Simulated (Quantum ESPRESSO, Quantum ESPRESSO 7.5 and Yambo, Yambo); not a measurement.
**BN (P6_3/mmc): a self-consistent loop beyond G0W0, cycle by cycle**

Aim: iterate the self-energy on BN (P6_3/mmc) and follow the gap from cycle to cycle.

Method: PBE and many-body steps on it, plane waves, in Quantum ESPRESSO 7.5 and Yambo 5.3.0.

**What was measured.**

- Gap 5.98 eV: direct gap suggested from cathodoluminescence and absorption; cathodoluminescence and optical absorption; bulk crystal (high-quality single crystal, earlier work) (quoted in “Near band gap photoluminescence properties of hexagonal boron nitride”, 2008, arxiv:0804.2760).

## 1. Starting point

The structure is hexagonal, space group P6_3/mmc (No. 194). Conventional cell: a = 2.504 Å, b = 2.504 Å, c = 6.661 Å, α = 90.00°, β = 90.00°, γ = 120.00°. Nearest to B lie 3 N at 1.45 Å. Nearest to N lie 3 B at 1.45 Å. Farther neighbours and most contacts between anions are not listed.

The cell and positions come from the Crystallography Open Database and are kept as given unless a step says otherwise.

## 2. Empty states on the mesh, 6×6×2 mesh, 90 bands

This step: Quantum ESPRESSO 7.5; DFT, PBE, plane waves, norm-conserving pseudopotentials.

The sums over transitions need many empty states on a uniform mesh; this step solves for them.

The input, pw.in:

```
&control
  calculation = 'nscf'
  prefix = 'x'
  outdir = 'o'
  pseudo_dir = 'pseudo'
/
&system
  ibrav = 0
  nat = 4
  ntyp = 2
  ecutwfc = 72.0
  nbnd = 90
  force_symmorphic = .true.
/
&electrons
  conv_thr = 1e-9
  electron_maxstep = 80
  diago_full_acc = .true.
  diago_thr_init = 5e-6
/
ATOMIC_SPECIES
  B 10.81 B.upf
  N 14.007 N.upf
CELL_PARAMETERS angstrom
  2.5039900000 0.0000000000 0.0000000000
  -1.2519950000 2.1685189508 0.0000000000
  0.0000000000 0.0000000000 6.6612000000
ATOMIC_POSITIONS crystal
  B 0.3333333333 0.6666666667 0.2500000000
  B 0.6666666667 0.3333333333 0.7500000000
  N 0.3333333333 0.6666666667 0.7500000000
  N 0.6666666667 0.3333333333 0.2500000000
K_POINTS automatic
  6 6 2 0 0 0
```

Run with:

```
OMP_NUM_THREADS=1 mpirun -n 8 pw.x -nk 4 -in pw.in > pw.out
```

The log of the run:

```text
Program PWSCF v.7.5 starts

     This program is part of the open-source Quantum ESPRESSO suite
     for quantum simulation of materials; please cite
         "P. Giannozzi et al., J. Phys.:Condens. Matter 21 395502 (2009);
         "P. Giannozzi et al., J. Phys.:Condens. Matter 29 465901 (2017);
         "P. Giannozzi et al., J. Chem. Phys. 152 154105 (2020);
     in publications or presentations arising from this work. More details at

     Atomic positions and unit cell read from directory:
     o/x.save/

     Message from routine setup:
[...]
98.9302  98.9302

          k = 0.0000 0.1925 0.0000 (  2533 PWs)   bands (ev):

[...]
85.4592  85.6248  86.7855  87.9078  88.2001  88.5944  88.7066  89.6955
    90.5161  91.2107  92.6745  93.3327  94.6897  94.9386  97.7736  97.8364
    97.9892  98.2630

          k = 0.0000 0.1925-0.1880 (  2542 PWs)   bands (ev):

     [... further k-points ...]

     highest occupied, lowest unoccupied level (ev):     4.6985    9.0127

     XML data file, pseudopotentials, collected wavefunctions

=------------------------------------------------------------------------------=
   JOB DONE.
=------------------------------------------------------------------------------=
```

It took 4.1 s on 8 MPI ranks of Arm Neoverse V1, shared host; peak memory 0.41 GiB.

This step gave:

```
gap                                                           : 4.314 eV
k of the valence top                                          : 0.3333, 0.3333, -0.5
k of the conduction bottom                                    : 0, -0.5, 0
least direct gap                                              : 4.670 eV
k points computed                                             : 14
lowest point of the top converged band, above the valence top : 87.1117 eV
```

On this mesh the gap is 4.314 eV.

The density comes from a self-consistent run that is not shown.

## 3. Conversion and set-up

This step: Yambo 5.3.0; conversion and set-up on PBE, plane waves, norm-conserving pseudopotentials.

The states are converted to the many-body program's format and the q mesh is built.

Run with:

```
(cd o/x.save; p2y > p2y.log; mv SAVE ../..); yambo > setup.log
```

The log of the run:

```text
 Yambo, version 5.3.0

 [02] CORE Variables Setup
 =========================

  [02.01] Unit cells
  ==================

  Cell kind             :  HCP
  Atoms in the cell     :  B  N
  number of B  atoms    :  2
  number of N  atoms    :  2

  List of atomic masses
  Mass of B     :  10.81000
  Mass of N     :  14.00700

  List of atomic coordinates    : [cc]
  B1       : -0.23659E-09   2.7319       3.1470      order 1
  B2       :  2.365928  1.365969  9.440883  order 2
  N1       : -0.23659E-09   2.7319       9.4409      order 3
[...]
Q [ 1]         [rlu]:  0.000000  0.000000  0.000000
 Q [ 2]         [rlu]:  0.000000  0.000000 -0.500000
 Q [ 3]         [rlu]:  0.45246E-17  0.16667       0.0000
[...]
Q [ 8]         [rlu]: -0.13574E-16 -0.50000     -0.50000
 Q [ 9]         [rlu]:  0.166667  0.166667  0.000000
 Q [10]         [rlu]:  0.166667  0.166667 -0.500000
 Q [11]         [rlu]:  0.166667  0.333333  0.000000
 Q [12]         [rlu]:  0.166667  0.333333 -0.500000
 Q [13]         [rlu]:  0.333333  0.333333  0.000000
 Q [14]         [rlu]:  0.333333  0.333333 -0.500000

  [03.01] X indexes
  =================

   [03.01.01] Sigma indexes
   ========================

 [06] Game Over & Game summary
```

## 4. G0W0

G0W0 replaces the xc potential by the self-energy, built once from these orbitals. Only a window of levels is corrected, while the sums run over the empty bands that the input names.

This step: G0W0 on PBE, plane waves, norm-conserving pseudopotentials.

The input, gw1.in:

```
HF_and_locXC
gw0
dyson
ppa
em1d
rim_cut
RandQpts= 1000000
RandGvec= 1 RL
EXXRLvcs= 72 Ry
VXCRLvcs= 288 Ry
Chimod= "HARTREE"
% BndsRnXp
 1 | 90 |
%
NGsBlkXp= 12 Ry
% LongDrXp
 1 | 1 | 1 |
%
% GbndRnge
 1 | 90 |
%
DysSolver= "n"
ExtendOut
PPAPntXp= 27.21138 eV
% QPkrange
 14 | 14 | 7 | 10 |
 7 | 7 | 7 | 10 |
 1 | 1 | 7 | 10 |
%
```

Run with:

```
OMP_NUM_THREADS=1 mpirun -n 8 yambo -F gw1.in -J gw1 -C gw1 > gw1.log
```

The log of the run:

```text
 Yambo, version 5.3.0

 [02] CORE Variables Setup
 =========================

  [... cell, symmetries and grids as in the set-up ...]

  [02.05] Energies & Occupations
  ==============================

  [X] === General ===
  [X] Electronic Temperature                        :  0.000000  0.000000 [eV K]
  [X] Bosonic    Temperature                        :  0.000000  0.000000 [eV K]
  [X] Finite Temperature mode                       : no
  [X] El. density                                   :  0.44236E+24 [cm-3]
  [X] Fermi Level                                   :  4.698540 [eV]

  [X] === Gaps and Widths ===
  [X] Conduction Band Min                           :  4.314168 [eV]
  [X] Valence Band Max                              :  0.000000 [eV]
  [X] Filled Bands                                  :   8
  [X] Empty Bands                                   :    9   90
  [X] Direct Gap                                    :  4.669583 [eV]
  [X] Direct Gap localized at k                     :  14
  [X] Indirect Gap                                  :  4.314168 [eV]
  [X] Indirect Gap between kpts                     :  14   7
  [X] Last valence band width                       :  3.190979 [eV]
  [X] 1st conduction band width                     :  3.840423 [eV]

 [03] Transferred momenta grid and indexing
 ==========================================

 IBZ Q-points                                      :  14
 BZ  Q-points                                      :   72

 K/Q-points units:
 rlu = crystal or reduced units; cc = cartesian coordinates; iku = interal k-units

 Q [ 1]         [rlu]:  0.000000  0.000000  0.000000
 Q [ 2]         [rlu]:  0.000000  0.000000 -0.500000
 Q [ 3]         [rlu]:  0.45246E-17  0.16667       0.0000
 Q [ 4]         [rlu]:  0.45246E-17  0.16667     -0.50000
 Q [ 5]         [rlu]:  0.90491E-17  0.33333       0.0000
 Q [ 6]         [rlu]:  0.90491E-17  0.33333     -0.50000
 Q [ 7]         [rlu]: -0.13574E-16 -0.50000       0.0000
 Q [ 8]         [rlu]: -0.13574E-16 -0.50000     -0.50000
 Q [ 9]         [rlu]:  0.166667  0.166667  0.000000
 Q [10]         [rlu]:  0.166667  0.166667 -0.500000
 Q [11]         [rlu]:  0.166667  0.333333  0.000000
 Q [12]         [rlu]:  0.166667  0.333333 -0.500000
 Q [13]         [rlu]:  0.333333  0.333333  0.000000
 Q [14]         [rlu]:  0.333333  0.333333 -0.500000

 [04] Coloumb potential Random Integration (RIM)
 ===============================================

  [04.01] RIM initialization
  ==========================

  * Diagonal components only detected *

  8 x (sBL volume)        :  0.112915 [a.u.]
  sBZ random points       :  1000000
  Points outside the sBZ  :   7981908
  RL volume               :  1.016236 [a.u.]
  Integrated volume       :  1.018540 [a.u.]

  [04.02] RIM integrals
  =====================

  Gamma point sphere radius             :  0.087673 [a.u.]
  Points outside the sphere             :   800056
  [Int_sBZ(q=0) 1/q^2]*(Vol_sBZ)^(-1/3) =:  7.718302
                                 should be <:  7.795600

  Summary of Coulomb integrals for non-metallic bands |Q|[au] RIM/Bare

  Q [1] 0.100000E-4 0.990085 * Q [2] 0.249574 1.075393
  Q [3] 0.255544 1.053879 * Q [4] 0.357197 1.052688
  Q [9] 0.442616 1.021893 * Q [10] 0.508130 1.021750
  Q [5] 0.511089 1.016956 * Q [6] 0.568770 1.016958
  Q [11] 0.676107 1.010896 * Q [12] 0.720700 1.010784
  Q [7] 0.766633 1.008740 * Q [8] 0.806234 1.008615
  Q [13] 0.885232 1.007388 * Q [14] 0.919741 1.007309

 [05] Dipoles
 ============

  [05.01] Setup: observables and procedures
  =========================================

 [06] Dynamic Dielectric Matrix (PPA)
 ====================================

 [SLK-Inversion]  Pools        :  2
 [SLK-Inversion]  BLACS grid   :  2  2

 [WR./gw1//ndb.pp]---------------------------------------------------------------
  Brillouin Zone Q/K grids (IBZ/BZ)                :   14   72   14   72
  RL vectors                                       :   3391 [WF]
  Coulomb cutoff potential                         : none
[...]
X poles                                          :  100.0000 [o/o]
  RL vectors in the sum                            :   3391
  [r,Vnl] included                                 : yes
  Field direction                                  :  0.577350E-5  0.577350E-5  0.577350E-5
  BZ energy Double Grid                            : no
  BZ energy DbGd points                            : 0
  BZ Q point size factor                           : -1.000000
  X Optical Averaged directions                    : none

 [07] Local Exchange-Correlation + Non-Local Fock
 ================================================

 [VXC] Plane waves :  20149
 [EXS] Plane waves :  2483

 QP @ state[ 1 ] K range:  1  1
 QP @ state[ 1 ] b range:   7  10
 QP @ state[ 2 ] K range:   7   7
 QP @ state[ 2 ] b range:   7  10
 QP @ state[ 3 ] K range:  14  14
 QP @ state[ 3 ] b range:   7  10

 [xc] Functional : Perdew, Burke & Ernzerhof(X)+Perdew, Burke & Ernzerhof(C)
 [xc] LIBXC used to calculate xc functional
  PP Number of Atomic Species                      :  2
  NLCC RL compoments                               :  20149
  PP Number of Atomic Species                      :  2
  NLCC RL compoments                               :  20149

 [xc] E_xc :  -7.384421 [Ha]
      E_xc :  -14.76884 [Ry]

  Local XC kind (lXC) : Perdew, Burke & Ernzerhof(X)+Perdew, Burke & Ernzerhof(C)
  Non-Local XC kind (nlXC) : Hartree-Fock

  Corrections @ K [1] :  [eV]
 <7|nlXC|7> = -22.66614 -0.12283E-16 <7|lXC|7> = -18.42829  0.37763E-15
 <8|nlXC|8> = -22.66610  0.16423E-16 <8|lXC|8> = -18.42829 -0.37763E-15
 <9|nlXC|9> = -4.450486 -0.10194E-18 <9|lXC|9> = -8.606222  0.37763E-15
 <10|nlXC|10> = -7.111861 -0.18262E-17 <10|lXC|10> = -13.67039  0.18882E-15

  Corrections @ K [7] :  [eV]
 <7|nlXC|7> = -18.53789 -0.15402E-16 <7|lXC|7> = -14.85874 -0.94408E-16
 <8|nlXC|8> = -19.83873 -0.25561E-16 <8|lXC|8> = -16.38987 -0.14161E-15
[...]
Corrections @ K [14] :  [eV]
[...]
<8|nlXC|8> = -19.84799 -0.28938E-17 <8|lXC|8> = -16.63093 -0.37763E-15
 <9|nlXC|9> = -5.650221  0.88292E-18 <9|lXC|9> = -10.92031 -0.11580E-15
 <10|nlXC|10> = -5.649610  0.43360E-17 <10|lXC|10> = -10.92031 -0.94408E-16

  [07.01] Hartree-Fock occupations report
  =======================================

  [Hartree-Fock] === General ===
  [Hartree-Fock] Electronic Temperature             :  0.000000  0.000000 [eV K]
  [Hartree-Fock] Bosonic    Temperature             :  0.000000  0.000000 [eV K]
  [Hartree-Fock] Finite Temperature mode            : no
  [Hartree-Fock] El. density                        :  0.44236E+24 [cm-3]
  [Hartree-Fock] Fermi Level                        :  4.698540 [eV]

  [Hartree-Fock] === Gaps and Widths ===
  [Hartree-Fock] Conduction Band Min                :  4.771949 [eV]
  [Hartree-Fock] Valence Band Max                   : -0.076747 [eV]
  [Hartree-Fock] Filled Bands                       :   8
  [Hartree-Fock] Empty Bands                        :    9   90
  [Hartree-Fock] Direct Gap                         :  4.953954 [eV]
  [Hartree-Fock] Direct Gap localized at k          :  13
  [Hartree-Fock] Indirect Gap                       :  4.848696 [eV]
  [Hartree-Fock] Indirect Gap between kpts          :  13   8
  [Hartree-Fock] Last valence band width            :  5.467195 [eV]
  [Hartree-Fock] 1st conduction band width          :  5.167728 [eV]

 [08] Dyson equation: Newton solver
 ==================================

  [08.01] G0W0 (W PPA)
  ====================

  [  GW  ] Bands range     :    1   90
  [GW/PPA] G damping       :  0.100000 [eV]

  QP @ state[ 1 ] K range:  1  1
  QP @ state[ 1 ] b range:   7  10
  QP @ state[ 2 ] K range:   7   7
  QP @ state[ 2 ] b range:   7  10
  QP @ state[ 3 ] K range:  14  14
  QP @ state[ 3 ] b range:   7  10

   Sc/G bands                                       :    1   90
   Sc/G damping                                     :  0.100000 ev
   Sc bands terminator                              : no
   Sx RL components                                 :  2483

   QP @ state[ 1 ] K range                          :  1  1
   QP @ state[ 1 ] b range                          :   7  10
   QP @ state[ 2 ] K range                          :   7   7
   QP @ state[ 2 ] b range                          :   7  10
   QP @ state[ 3 ] K range                          :  14  14
   QP @ state[ 3 ] b range                          :   7  10
   GF energies kind                                 : Perdew, Burke & Ernzerhof(X)+Perdew, Burke & Ernzerhof(C)
   GF WF`s kind                                     : Perdew, Burke & Ernzerhof(X)+Perdew, Burke & Ernzerhof(C)
   Xs energies kind                                 : Perdew, Burke & Ernzerhof(X)+Perdew, Burke & Ernzerhof(C)
   Xs WF`s kind                                     : Perdew, Burke & Ernzerhof(X)+Perdew, Burke & Ernzerhof(C)

 [11] Game Over & Game summary
```

Hardware: 8 MPI ranks.

Numbers from this step:

| Item | Value |
| --- | --- |
| G0W0 gap on the points computed | 5.636 eV |
| starting gap on the mesh | 4.314 eV |
| k of the valence top | 0.3333, 0.3333, -0.5 |
| k of the conduction bottom | 0, -0.5, 0 |
| least direct G0W0 gap on the computed points | 6.119 eV |
| Z at the valence top | 0.8067 |
| Z at the conduction bottom | 0.8403 |

The gap on the mesh goes from 4.31 eV to 5.64 eV, a correction of +1.32 eV.

## 5. evGW0, cycle 1

This step: evGW0 on PBE, plane waves, norm-conserving pseudopotentials.

gw3.in, as its differences from gw1.in of step 4:

```diff
@@ -25,5 +25,4 @@
 % QPkrange
- 14 | 14 | 7 | 10 |
- 7 | 7 | 7 | 10 |
- 1 | 1 | 7 | 10 |
+ 1 | 14 | 3 | 14 |
 %
+GfnQPdb= "E < ./gw2/ndb.QP"
```

Run with:

```
OMP_NUM_THREADS=1 mpirun -n 8 yambo -F gw3.in -J gw3,gw1_W -C gw3 > gw3.log
```

The log of the run:

```text
 Yambo, version 5.3.0

 [02] CORE Variables Setup
 =========================

  [... cell, symmetries and grids as in the set-up ...]

  [02.05] Energies & Occupations
  ==============================

  [X] === General ===
  [X] Electronic Temperature                        :  0.000000  0.000000 [eV K]
  [X] Bosonic    Temperature                        :  0.000000  0.000000 [eV K]
  [X] Finite Temperature mode                       : no
  [X] El. density                                   :  0.44236E+24 [cm-3]
  [X] Fermi Level                                   :  4.698540 [eV]

  [X] === Gaps and Widths ===
  [X] Conduction Band Min                           :  4.314168 [eV]
  [X] Valence Band Max                              :  0.000000 [eV]
  [X] Filled Bands                                  :   8
  [X] Empty Bands                                   :    9   90
  [X] Direct Gap                                    :  4.669583 [eV]
  [X] Direct Gap localized at k                     :  14
  [X] Indirect Gap                                  :  4.314168 [eV]
  [X] Indirect Gap between kpts                     :  14   7
  [X] Last valence band width                       :  3.190979 [eV]
  [X] 1st conduction band width                     :  3.840423 [eV]

 [03] Transferred momenta grid and indexing
 ==========================================

 IBZ Q-points                                      :  14
 BZ  Q-points                                      :   72

 K/Q-points units:
 rlu = crystal or reduced units; cc = cartesian coordinates; iku = interal k-units

 Q [ 1]         [rlu]:  0.000000  0.000000  0.000000
 Q [ 2]         [rlu]:  0.000000  0.000000 -0.500000
 Q [ 3]         [rlu]:  0.45246E-17  0.16667       0.0000
[...]
[G+QP] Direct Gap                                 :  6.119189 [eV]
  [G+QP] Direct Gap localized at k                  :  14
  [G+QP] Indirect Gap                               :  5.636204 [eV]
  [G+QP] Indirect Gap between kpts                  :  14   7
  [G+QP] Last valence band width                    :  3.712130 [eV]
  [G+QP] 1st conduction band width                  :  4.176826 [eV]

  [coarse-grid] Minimum Bare Gap        [ev]:  4.314168
  [coarse-grid] Minimum Gap Correction  [ev]:  1.322036

  Eqp @ K [ 1]
  -19.91793 -19.59703  -7.05611  -4.65474  -1.57725  -1.57676  -1.53167  -1.53115
    6.16038  12.22063  14.08143  14.08135  14.23485  14.23513  14.06514  14.86486
  Eqp @ K [ 2]
  -19.76257 -19.76257  -5.97466  -5.97451  -1.55465  -1.55410  -1.55475  -1.55417
[...]
Eqp @ K [ 3]
[...]
Eqp @ K [ 8]
[...]
Eqp @ K [ 9]
[...]
6.38892   6.38886  11.85912  14.94550  14.94575  15.49596  18.79015  20.07937
    6.11919   6.11938  13.13062  13.13133  15.80478  15.80654  19.77106  19.77106

 [07] Dipoles
 ============

  [07.01] Setup: observables and procedures
  =========================================

 [08] Dynamic Dielectric Matrix (PPA)
 ====================================

   Sc/G bands                                       :    1   90
   Sc/G damping                                     :  0.100000 ev
   Sc bands terminator                              : no
   Sx RL components                                 :  2483

   QP @ state[ 1 ] K range                          :   1  14
   QP @ state[ 1 ] b range                          :   3  14
   GF energies kind                                 : Perdew, Burke & Ernzerhof(X)+Perdew, Burke & Ernzerhof(C)+ E < ./gw2/ndb.QP + @E Fit
   GF WF`s kind                                     : Perdew, Burke & Ernzerhof(X)+Perdew, Burke & Ernzerhof(C)
   Xs energies kind                                 : Perdew, Burke & Ernzerhof(X)+Perdew, Burke & Ernzerhof(C)
   Xs WF`s kind                                     : Perdew, Burke & Ernzerhof(X)+Perdew, Burke & Ernzerhof(C)

 [13] Game Over & Game summary
```

Hardware: 8 MPI ranks.

Numbers from this step:

* quasiparticle gap on the mesh: 5.809 eV
* gap of the density functional on the mesh: 4.314 eV
* k of the valence top: 0.3333, 0.3333, -0.5
* k of the conduction bottom: 0, -0.5, 0
* least direct quasiparticle gap on the computed points: 6.312 eV
* Z at the valence top: 0.8120
* Z at the conduction bottom: 0.8530

Against G0W0 in Yambo (6×6×2 mesh, 90 bands, screening to 163.3 eV, Godby-Needs plasmon pole), the gap moves by +0.173 eV.

The program's own table gives 6.003 eV, which is too large where the input levels are shifted: this version takes Σc at the unshifted level E₀, yet steps from the shifted one. The value above is the Newton step from E₀, E₀ + Z(Σc + Σx − Vxc), rebuilt from the printed columns.

(Part 1 of 2 ends here.)

[Paths, hosts, dates, memory and timing lines, banners, echoed tables and standing remarks are left out of the program output.]

[Logs are printed without paths, hosts, clocks, repeated set-up lines and the standing remarks that a program may print on its own settings, such as how far it seeks lower states.]

[Runs of the session that timed out or met a known fault of the program may be left out.]

[Hosts, paths, dates, database ids (printed as entryN), source tags and the programs' standing remarks are cut or masked in the printed files.]
